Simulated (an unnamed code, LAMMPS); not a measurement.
## Aqueous N(CH3)4+ and OH-, 1.5 mol of salt per kg of water at 300 K (127 atoms): a reference run and its variants

Density of this cell: 1.00 g/cm³. The cell holds 127 atoms: 4 C, 1 N, 85 H and 37 O. Its edges and angles: a = 10.699 Å, b = 10.699 Å, c = 10.699 Å, α = 90.0°, β = 90.0°, γ = 90.0°. 36 H2O, 1 N(CH3)4+, 1 OH- placed at random, at 1 g/cm³; overlaps pushed apart, then 10 ps at 420 K with MMFF94 bonds, angles, torsions, charges and radii (Halgren, J. Comput. Chem. 17, 490 (1996)) in harmonic and 12-6 forms; SPC/E water (Berendsen, Grigera and Straatsma, J. Phys. Chem. 91, 6269 (1987)). Snapshot after 20 ps at 300 K and fixed volume.

Geometry: as in the input.

Reference run: Kohn-Sham DFT, PBE+D3(BJ), PAW (set soft_2), plane waves (unnamed code), cutoff 420 eV, Γ point, fixed occupations.

| Property | Result |
| --- | --- |
| r.m.s. force component | 0.5413 eV/Å |
| pressure | -2.307 GPa |
| gap (highest filled to lowest empty level) | 3.873 eV |
| SCF cycles | 9 |
| time | 12 s on 4 threads of Arm Neoverse V2, shared host |

**Question.** The same geometry is run again with each of these changes. How far do the results move, and how long does each run take?
- support functions low
- cutoff 500 eV
- cutoff 250 eV
- functional PBE0+D3(BJ)
- JTH PAW set (1380 eV)
- support functions medium
- functional PBEsol+D3(BJ)
- accuracy high

Each row is set against the plane-wave reference (Kohn-Sham DFT, PBE+D3(BJ), PAW (set soft_2), plane waves; r.m.s. force component 0.541 eV/Å). Energies are set beside the reference only for runs with its functional, potentials and electron count. The program adds a Pulay correction for the finite basis to its stress, so pressure follows the cutoff otherwise than in a code without one. Times are for 4 threads of Arm Neoverse V2, shared host. The reference's time includes ELF and grids, which some other runs skip.

| run | Δ force, r.m.s. (meV/Å) | share of r.m.s. force (%) | Δ energy (meV/atom) | Δ pressure (GPa) | Δ gap (eV) | cycles | time | host memory (GiB) |
| --- | --- | --- | --- | --- | --- | --- | --- | --- |
| reference | - | - | - | - | - | 9 | 12 s | 1.3 |
| support functions low | 12.1 | 2.24 | -5.64 | -0.0757 | -5.0e-4 | 11 | 70 s | 2.2 |
| cutoff 500 eV | 5.82 | 1.07 | -3.79 | -0.0352 | 9.0e-4 | 9 | 12 s | 1.7 |
| cutoff 250 eV | 145 | 26.8 | 603 | -0.953 | -0.139 | 10 | 6 s | 0.80 |
| functional PBE0+D3(BJ) | 336 | 62.1 | - | -2.30 | 2.64 | 15 | 2.2 min | 2.9 |
| JTH PAW set (1380 eV) | 26.8 | 4.95 | - | 0.118 | -0.0079 | 11 | 1.8 min | 7.0 |
| support functions medium | 11.8 | 2.19 | -5.65 | -0.0753 | 0 | 13 | 78 s | 2.3 |
| functional PBEsol+D3(BJ) | 115 | 21.3 | - | -0.334 | -0.0553 | 10 | 11 s | 1.3 |
| accuracy high | 0.009 | 0.0016 | 0 | 0 | 0 | 11 | 12 s | 1.4 |

Among the changes of functional, dispersion, potentials or spin set against this reference, functional PBE0+D3(BJ) moves the forces most, by 336 meV/Å r.m.s. (62 %). Among numerical settings the force difference runs from 0.009 meV/Å (accuracy high) to 145 meV/Å (cutoff 250 eV). The tighter setting cutoff 500 eV moves forces by 1.1 %, so the reference isn't converged in that respect. At 127 atoms the fastest of the runs at a preset level, support functions low, takes roughly 6.0 times the time of plane waves (whose run also made extra analyses, so the like-for-like ratio is larger), in 11 SCF cycles against 9. Differences between support functions and plane waves include what basis error the plane-wave run still has. The gap changes by +2.64 eV with PBE0 (besides, the parameters of the dispersion term change with the functional). 

[Hosts, paths, dates, database ids (printed as entryN), source tags and the programs' standing remarks are cut or masked in the printed files.]

[The MMFF94 radii named for the starting cell were scaled by 0.96; in molecules described by MMFF94, hydrogen bound to N, O or S took a small fixed 12-6 site in their place.]
